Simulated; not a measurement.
# LaCuSb2 (P4/nmm): ballistic conductance

Is LaCuSb2 (P4/nmm) a good ballistic conductor along one low-index direction?

Main program and level: unnamed code; plane-wave DFT, PBEsol, PAW files; ballistic transport by layer matching (Landauer), zero bias.

### 1. Set-up

Symmetry: P4/nmm, No. 129, tetragonal system. The conventional cell has a = 4.397 Å, b = 4.397 Å, c = 10.379 Å, α = 90.00°, β = 90.00°, γ = 90.00°. Nearest to La lie 8 Sb at 3.30 to 3.40 Å and 4 Cu at 3.41 Å. Cu has 4 Sb at 2.65 Å and 4 Cu at 3.11 Å and 4 La at 3.41 Å nearest. Nearest to Sb lie 4 Sb at 3.11 Å and 4 La at 3.40 Å. Nearest to Sb lie 4 Cu at 2.65 Å and 4 La at 3.30 Å. Farther neighbours are not listed.

### 2. Ground state

A single point of the primitive cell comes first: the pressure and the density of states show where the cell and the Fermi level stand.

Contents of input.yaml:

```yaml
crystal:
  lattice:
    - [4.3965481, 0.0, 0.0]
    - [0.0, 4.3965481, 0.0]
    - [0.0, 0.0, 10.37948639]
  atoms:
    - { symbol: La, position: [0.0, 0.5, 0.75071427] }
    - { symbol: La, position: [0.5, 0.0, 0.24928573] }
    - { symbol: Cu, position: [0.5, 0.5, 0.5] }
    - { symbol: Cu, position: [0.0, 0.0, 0.5] }
    - { symbol: Sb, position: [0.5, 0.5, 0.0] }
    - { symbol: Sb, position: [0.0, 0.0, 0.0] }
    - { symbol: Sb, position: [0.0, 0.5, 0.35664302] }
    - { symbol: Sb, position: [0.5, 0.0, 0.64335698] }
hamiltonian:
  xc: pbesol
scf:
  occupations: { method: fermi_dirac, width: 0.1 }
kpoints:
  mp_grid: { grid: [9, 9, 4] }
output:
  dos: { projected: false, e_range: [-8, 6], de: 0.05 }
  forces: true
  stress: true
```

On the command line:

```console
> dft run input.yaml --threads 2 --pin off --max-ram 4096MiB --backend cpu --events-out ev --progress --plain --runs-dir out
```

Numbers of over 12 decimals in the logs are rounded to 6 here.

Log:

```text
Engine: dft, x86_64-unknown-linux-gnu
Pseudopotentials: kind: paw
Pseudopotential: La, paw, valence charge 11, recommended cutoff 420 eV (normal), La.paw
Pseudopotential: Cu, paw, valence charge 19, recommended cutoff 420 eV (normal), Cu.paw
Pseudopotential: Sb, paw, valence charge 15, recommended cutoff 420 eV (normal), Sb.paw
Functional definition: PBEsol
  exchange = pbesol_x
  correlation = pbesol_c
Crystal: 8 atoms, lattice volume = 200.632 Å³
Basis set: ecut = 420 eV, 3963 PW (Γ), exchange–correlation on 60×60×144 points (8 copies of the dense FFT grid, shifted against one another)
Bands: 72, of which v1, the nominal top of the filled ones, is band 60 counted from 1 (59 counted from 0)
Symmetry: 16 space group operations
Space group: P4/nmm (ITA 129), of the structure as read, at distance tolerance 5.9e-5 Å
k-points: 45 of 324
Non-local potential: La, projectors of the file, l = 0: 3, l = 1: 2, l = 2: 2, l = 3: 3
Non-local potential: Cu, projectors of the file, l = 0: 3, l = 1: 2, l = 2: 3, l = 3: 1
Non-local potential: Sb, projectors of the file, l = 0: 2, l = 1: 2, l = 2: 2, l = 3: 2
PAW form: soft (Blöchl's): semilocal exchange-correlation on the pseudo side does not see the compensation charge
PAW frozen core: La, regenerated for the run's functional, and the local potential with it (the file was generated under x = pbe(κ = 0.804, μ = 0.219515), c = pbe(β = 0.066725))
PAW frozen core: Cu, regenerated for the run's functional, and the local potential with it (the file was generated under x = pbe(κ = 0.804, μ = 0.219515), c = pbe(β = 0.066725))
PAW frozen core: Sb, regenerated for the run's functional, and the local potential with it (the file was generated under x = pbe(κ = 0.804, μ = 0.219515), c = pbe(β = 0.066725))
PAW one-centre angular grid: La, 590 points (default); XC on 64 Gauss nodes
PAW one-centre angular grid: Cu, 590 points (default); XC on 64 Gauss nodes
PAW one-centre angular grid: Sb, 590 points (default); XC on 64 Gauss nodes
Initial density: superposition of atomic densities (neutral atoms: chi_scale 0, normalization atom), corrected by the library's trained network
Initial wavefunctions: pseudopotential atomic-orbital guess
Functional: x = pbesol(κ = 0.804, μ = 0.123457), c = pbesol(β = 0.046)
SCF iter   1: F=—  HF=-51138.460674 eV  |F-HF|=—  |Δ(HF+E_count)|=         —  Δρ=1.10e-2  dr2=2.45e-1  ethr=1.77e-3  ⟨swp⟩=6.4  Hψ=12157  notcnv=0
preconditioner: auto → Kerker (q_TF=auto, 2.504 Å⁻¹)  [metal: Δε(μ)=0.015 eV  Ē_g=8.019 eV  σ=0.100 eV  W_gap=0.04  n_scr=56 (ndim 8)  ℏωp=20.3 eV  f_vac=0.000  D(μ)=2.53/eV (n_scr^D=8)]
SCF iter   2: F=—  HF=-51138.467839 eV  |F-HF|=—  |Δ(HF+E_count)|=   7.17e-3  Δρ=1.05e-2  dr2=1.32e-1  ethr=2.04e-4  ⟨swp⟩=2.0  Hψ=6878  notcnv=0
SCF iter   3: F=—  HF=-51138.435799 eV  |F-HF|=—  |Δ(HF+E_count)|=   3.20e-2  Δρ=1.89e-3  dr2=1.83e-2  ethr=1.10e-4  ⟨swp⟩=2.2  Hψ=4546  notcnv=0
SCF iter   4: F=—  HF=-51138.434157 eV  |F-HF|=—  |Δ(HF+E_count)|=   1.64e-3  Δρ=4.81e-4  dr2=3.37e-3  ethr=1.52e-5  ⟨swp⟩=2.4  Hψ=4677  notcnv=0
SCF iter   5: F=—  HF=-51138.433960 eV  |F-HF|=—  |Δ(HF+E_count)|=   1.97e-4  Δρ=2.25e-4  dr2=6.17e-4  ethr=2.81e-6  ⟨swp⟩=1.6  Hψ=3618  notcnv=0
SCF iter   6: F=—  HF=-51138.433878 eV  |F-HF|=—  |Δ(HF+E_count)|=   8.17e-5  Δρ=9.40e-5  dr2=7.34e-5  ethr=5.14e-7  ⟨swp⟩=2.0  Hψ=4296  notcnv=0
SCF iter   7: F=—  HF=-51138.433875 eV  |F-HF|=—  |Δ(HF+E_count)|=   3.48e-6  Δρ=1.51e-4  dr2=6.84e-5  ethr=6.12e-8  ⟨swp⟩=2.0  Hψ=5213  notcnv=0
SCF iter   8: F=—  HF=-51138.433869 eV  |F-HF|=—  |Δ(HF+E_count)|=   6.27e-6  Δρ=2.00e-5  dr2=5.63e-6  ethr=5.70e-8  ⟨swp⟩=2.0  Hψ=3883  notcnv=0
SCF iter   9: F=—  HF=-51138.433868 eV  |F-HF|=—  |Δ(HF+E_count)|=   5.24e-7  Δρ=9.94e-6  dr2=1.02e-6  ethr=4.69e-9  ⟨swp⟩=2.0  Hψ=4293  notcnv=0
SCF iter  10: F=—  HF=-51138.433868 eV  |F-HF|=—  |Δ(HF+E_count)|=   1.40e-7  Δρ=8.70e-6  dr2=1.31e-7  ethr=8.51e-10  ⟨swp⟩=2.1  Hψ=4682  notcnv=0
SCF iter  11: F=-51138.433868 eV  HF=-51138.433868 eV  |F-HF|=1.75e-9  |Δ(HF+E_count)|=   8.66e-9  Δρ=7.95e-7  dr2=2.91e-9  ethr=8.33e-11  ⟨swp⟩=6.2  Hψ=13585  notcnv=0
SCF 1 converged in 11 iterations: F = -51138.433868 eV  dr2 = 2.91e-9
  greatest PAW one-centre occupation: 1.000 electrons in one spin orbital (limit 2), on the Cu atom at site 3 (counted from 0), in its partial waves of l = 0
SCF converged after 11 iterations
Free energy (F): -51138.433868 eV
Harris-Foulkes:  -51138.433868 eV  (|F-HF|=1.75e-9)
Internal energy: -51138.355556 eV  (E = F + TS)
E sigma→0 (E₀):  -51138.394712 eV
Entropy (-TS):   -0.078312 eV (-9.789 meV/atom)
Fermi energy:    11.942531 eV
--- Per-component energies (eV) ---
  E_band       = -1506.127244
  E_kinetic    = 1816.636749
  E_local      = -20807.886316  (includes V_loc(G=0)·N_el)
  E_nonlocal   = 2446.956982
  E_hartree    = 9490.533099
  E_xc         = -1005.133487
  E_vxc        = -912.618321  (∫ρ·V_xc dr)
  E_paw        = -31922.701962  (= ΣΔE_a)
  E_vpaw       = -3030.285741  (= ΣTr[D̂ρ^β])
  E_aug_tail   = 0.000500  (compensation charges beyond the density's cutoff)
  E_ewald      = -11158.839974
  E_core_change = 2.078851  (= ΣΔE_core)
  E_smearing   = -0.078312  (= −TS)
  E_closure    = -0.000000  (closes the sum)
  Σ components = -51138.433868   (vs F -51138.433868, Δ=0.00e0)
--- Forces (eV/Å), atoms counted from 1 ---
  atom   1  La     0.00000000     0.00000000    -0.23375182
  atom   2  La     0.00000000     0.00000000     0.23375182
  atom   3  Cu     0.00000000     0.00000000    -0.00000000
  atom   4  Cu     0.00000000     0.00000000    -0.00000000
  atom   5  Sb     0.00000000     0.00000000    -0.00000000
  atom   6  Sb     0.00000000     0.00000000     0.00000000
  atom   7  Sb     0.00000000     0.00000000    -0.12092190
  atom   8  Sb    -0.00000000     0.00000000     0.12092190
  max |Σ_I F_I| component: 6.94e-17 eV/Å
--- Stress (GPa, compression-positive) ---
       -2.948901       0.000000       0.000000
        0.000000      -2.948901       0.000000
        0.000000       0.000000      -2.527227
  P = ⅓ Tr σ = -2.8083 GPa (-28.083 kbar)
--- Band table (eV; the first three rows and the last of 45) ---
  k-point 0: bands = [... 56 lower, 10.6951, 11.6676, 11.6787, 12.2989, 12.2989, 13.1405, 13.7099, 13.7755, ... 8 higher]
  k-point 1: bands = [... 56 lower, 10.7493, 11.5034, 11.7505, 12.3277, 12.3277, 12.9071, 13.5291, 13.7663, ... 8 higher]
  k-point 2: bands = [... 56 lower, 10.8009, 11.3036, 11.8839, 12.3563, 12.3563, 12.6384, 13.5574, 13.7414, ... 8 higher]
  k-point 44: bands = [... 56 lower, 9.8617, 10.1021, 10.2366, 10.3274, 13.5196, 13.5335, 13.7312, 13.7393, ... 8 higher]
```

Run time: 18 s. Hardware: 2 threads of Intel Xeon Platinum 8488C (Sapphire Rapids), shared host; peak memory 0.88 GiB; 34 s of CPU time.

Numbers from this step:

* free energy: -51138.4339 eV
* energy at zero smearing: -51138.3947 eV
* Fermi energy: 11.94 eV
* pressure: -2.808 GPa

The density of states has structure finer than the step of the table below, so its rows give means over 0.5 eV, whole bins alone (the curve runs from -8 to 1.75 eV). Peaks (eV: height): -4.60: 6.66, -3.35: 19.8, -2.85: 35.8, -2.15: 12.2.

Cut short of the highest computed levels, where the bands run out. The density of states by energy, zero at the Fermi level; means over each step:

energy (eV), density of states (states/eV a cell) and a bar:
```
     -7.5        0.5 #
     -7.0        0.4 #
     -6.5        0.3 
     -6.0        0.0 
     -5.5        0.0 
     -5.0        2.8 ####
     -4.5        5.0 ########
     -4.0        4.2 ######
     -3.5       14.0 #####################
     -3.0       19.7 ##############################
     -2.5        8.0 ############
     -2.0        8.1 ############
     -1.5        7.3 ###########
     -1.0        5.6 ########
     -0.5        3.8 ######
      0.0        2.3 ###
      0.5        2.0 ###
      1.0        2.6 ####
      1.5       10.4 ################
```

The pressure of -2.8 GPa shows that this functional would shrink the cell, by an amount that the stiffness sets; the lattice is kept as given.

### 3. Current along the normal of (001)

The cell is set up so that its first two vectors span the (001) plane. A perfect crystal passes every channel, so the count of right-moving states at the Fermi level is the result. The mesh across the current, 16×16, is finer than the density's, because channels open and close sharply across the zone. Energies from -0.27 to 0.27 eV in steps of 0.036 eV cover the slope of the Fermi function at 300 K, so the program can form a conductance.

System of this step: LaCuSb2. It takes space group P4/nmm (No. 129, tetragonal). The conventional cell has a = 4.397 Å, b = 4.397 Å, c = 10.379 Å, α = 90.00°, β = 90.00°, γ = 90.00°. Nearest to Sb lie 4 Sb at 3.11 Å and 4 La at 3.40 Å. Nearest to La lie 8 Sb at 3.30 to 3.40 Å and 4 Cu at 3.41 Å. Sb has 4 Cu at 2.65 Å and 4 La at 3.30 Å nearest. Nearest to Cu lie 4 Sb at 2.65 Å and 4 Cu at 3.11 Å and 4 La at 3.41 Å. built on the (0 0 1) plane. Farther neighbours are not listed.

Contents of input.yaml:

```yaml
crystal:
  lattice:
    - [4.3965481, 0.0, 0.0]
    - [0.0, 4.3965481, 0.0]
    - [0.0, 0.0, 10.37948639]
  atoms:
    - { symbol: Sb, position: [0.0, 0.0, 0.0] }
    - { symbol: Sb, position: [0.5, 0.5, 0.0] }
    - { symbol: La, position: [0.5, 0.0, 0.24928573] }
    - { symbol: Sb, position: [0.0, 0.5, 0.35664302] }
    - { symbol: Cu, position: [0.0, 0.0, 0.5] }
    - { symbol: Cu, position: [0.5, 0.5, 0.5] }
    - { symbol: Sb, position: [0.5, 0.0, 0.64335698] }
    - { symbol: La, position: [0.0, 0.5, 0.75071427] }
hamiltonian:
  xc: pbesol
scf:
  occupations: { method: fermi_dirac, width: 0.1 }
kpoints:
  mp_grid: { grid: [9, 9, 4] }
output:
  transmission:
    leads: [[0, 0]]
    kmesh: [16, 16]
    e_range: [-0.27, 0.27]
    de: 0.036
```

Log:

```text
[...]
Crystal: 8 atoms, lattice volume = 200.632 Å³
Basis set: ecut = 420 eV, 3963 PW (Γ)
Bands: 72, of which v1, the nominal top of the filled ones, is band 60 counted from 1 (59 counted from 0)
Symmetry: 16 space group operations
[...]
k-points: 45 of 324
[...]
SCF iter   1: F=—  HF=-51138.460565 eV  |F-HF|=—  |Δ(HF+E_count)|=         —  Δρ=1.10e-2  dr2=2.45e-1  ethr=1.77e-3  ⟨swp⟩=6.4  Hψ=12108  notcnv=0
[...]
SCF iter  11: F=-51138.433824 eV  HF=-51138.433824 eV  |F-HF|=1.89e-9  |Δ(HF+E_count)|=   9.43e-9  Δρ=8.15e-7  dr2=3.13e-9  ethr=8.33e-11  ⟨swp⟩=4.9  Hψ=10716  notcnv=0
SCF 1 converged in 11 iterations: F = -51138.433824 eV  dr2 = 3.13e-9
[...]
transmission: 65 of 585 steps passed
transmission: 117 of 585 steps passed
[...]
transmission: 585 of 585 steps passed
SCF converged after 11 iterations
Free energy (F): -51138.433824 eV
[...]
Internal energy: -51138.355512 eV  (E = F + TS)
E sigma→0 (E₀):  -51138.394668 eV
Entropy (-TS):   -0.078312 eV (-9.789 meV/atom)
Fermi energy:    11.942533 eV
[...]
--- Band table (eV; the first three rows and the last of 45) ---
  k-point 0: bands = [... 56 lower, 10.6951, 11.6676, 11.6787, 12.2989, 12.2989, 13.1405, 13.7099, 13.7755, ... 8 higher]
  k-point 1: bands = [... 56 lower, 10.7493, 11.5034, 11.7505, 12.3277, 12.3277, 12.9071, 13.5291, 13.7663, ... 8 higher]
  k-point 2: bands = [... 56 lower, 10.8009, 11.3036, 11.8839, 12.3563, 12.3563, 12.6384, 13.5574, 13.7414, ... 8 higher]
  k-point 44: bands = [... 56 lower, 9.8617, 10.1021, 10.2366, 10.3274, 13.5196, 13.5335, 13.7312, 13.7393, ... 8 higher]
--- Transmission ---
  basis      : 177 plane waves across, 13 finite elements along
  points     : 45, standing for a mesh of 16 x 16
  filling    : by the input's occupations and mesh, since the crystals that have channels conduct as metals do. If one of these is a semiconductor, that mesh has misplaced its level
  energies   : 16 from -0.270000 to 0.270000 eV about the Fermi level, 0.036000 eV apart; the leads are filled to 0.000000 eV, and channels, transmission and decay are at 0.018000 eV
  crystal 0  : Sb4La2Cu2, at the sites [0, 0], period 10.3795 Å: whole cells are its period
    offset         : up to 0.0000 Å between an atom of the period and one for which it stands
    filled         : 31.2 meV over the level at which it is neutral
    channels       : 3.125000e-1 a spin
    conductance    : 1.3566e14 S/m² at 300 K; may be off by some 0.1 % by where its bands' edges are placed, 26.0 % from the k-mesh, 14.9 % from the distance to neutral
    slowest decay  : 0.0184 /Å at (0.1250, 0.0625)
```

Wall time 4.2 min (2 threads); peak memory 0.87 GiB.

Numbers from this step:

```yaml
free_energy: -51138.4338 eV
cell_area: 19.33 Å²
ballistic_conductance_of_the_lead: 1.36e14 S/m²
estimated_errors_of_the_lead_s_conductance: 0.1, 26, 14.9 % (band edges, k-mesh, distance from neutral)
lead_conductance_per_cell: 0.3384 G₀
```

Per spin. The open channels, zone mean, lead by energy, zero at the Fermi level:

| energy (eV) | open channels, zone mean, lead |
| --- | --- |
| -0.270 | 0.461 |
| -0.234 | 0.551 |
| -0.198 | 0.488 |
| -0.162 | 0.457 |
| -0.126 | 0.504 |
| -0.090 | 0.504 |
| -0.054 | 0.484 |
| -0.018 | 0.359 |
| 0.018 | 0.312 |
| 0.054 | 0.266 |
| 0.090 | 0.188 |
| 0.126 | 0.156 |
| 0.162 | 0.125 |
| 0.198 | 0.125 |
| 0.234 | 0.141 |
| 0.270 | 0.125 |

Open channels over k1 and k2. At -0.0180 eV from the Fermi level (the log's summary may quote the solved energy on the other side of it).

Values, 16 rows by 16 columns:
```
0.00 0.00 0.00 0.00 0.00 0.00 0.00 1.00 0.00 1.00 0.00 0.00 0.00 0.00 0.00 0.00
0.00 0.00 0.00 0.00 0.00 0.00 0.00 0.00 0.00 0.00 0.00 0.00 0.00 0.00 0.00 0.00
0.00 0.00 0.00 0.00 0.00 0.00 0.00 1.00 1.00 1.00 0.00 0.00 0.00 0.00 0.00 0.00
0.00 0.00 0.00 0.00 0.00 1.00 1.00 1.00 1.00 1.00 1.00 1.00 0.00 0.00 0.00 0.00
0.00 0.00 0.00 0.00 1.00 0.00 1.00 1.00 1.00 1.00 1.00 0.00 1.00 0.00 0.00 0.00
0.00 0.00 0.00 0.00 1.00 1.00 1.00 2.00 0.00 2.00 1.00 1.00 1.00 0.00 0.00 0.00
0.00 1.00 0.00 1.00 1.00 1.00 2.00 0.00 0.00 0.00 2.00 1.00 1.00 1.00 0.00 1.00
2.00 0.00 0.00 1.00 1.00 1.00 0.00 0.00 0.00 0.00 0.00 1.00 1.00 1.00 0.00 0.00
0.00 1.00 0.00 1.00 1.00 1.00 2.00 0.00 0.00 0.00 2.00 1.00 1.00 1.00 0.00 1.00
0.00 0.00 0.00 0.00 1.00 1.00 1.00 2.00 0.00 2.00 1.00 1.00 1.00 0.00 0.00 0.00
0.00 0.00 0.00 0.00 1.00 0.00 1.00 1.00 1.00 1.00 1.00 0.00 1.00 0.00 0.00 0.00
0.00 0.00 0.00 0.00 0.00 1.00 1.00 1.00 1.00 1.00 1.00 1.00 0.00 0.00 0.00 0.00
0.00 0.00 0.00 0.00 0.00 0.00 0.00 1.00 1.00 1.00 0.00 0.00 0.00 0.00 0.00 0.00
0.00 0.00 0.00 0.00 0.00 0.00 0.00 0.00 0.00 0.00 0.00 0.00 0.00 0.00 0.00 0.00
0.00 0.00 0.00 0.00 0.00 0.00 0.00 1.00 0.00 1.00 0.00 0.00 0.00 0.00 0.00 0.00
0.00 0.00 0.00 0.00 0.00 0.00 0.00 0.00 2.00 0.00 0.00 0.00 0.00 0.00 0.00 0.00
```
Columns: k1 (b1) from -0.5 to 0.438; rows upwards: k2 (b2) from -0.5 to 0.438.

[end of part 1 of 2]

[Logs are printed without paths, hosts, clocks, repeated set-up lines and the standing remarks that a program may print on its own settings, such as how far it seeks lower states.]

[Hosts, paths, dates, database ids (printed as entryN), source tags and the programs' standing remarks are cut or masked in the printed files.]
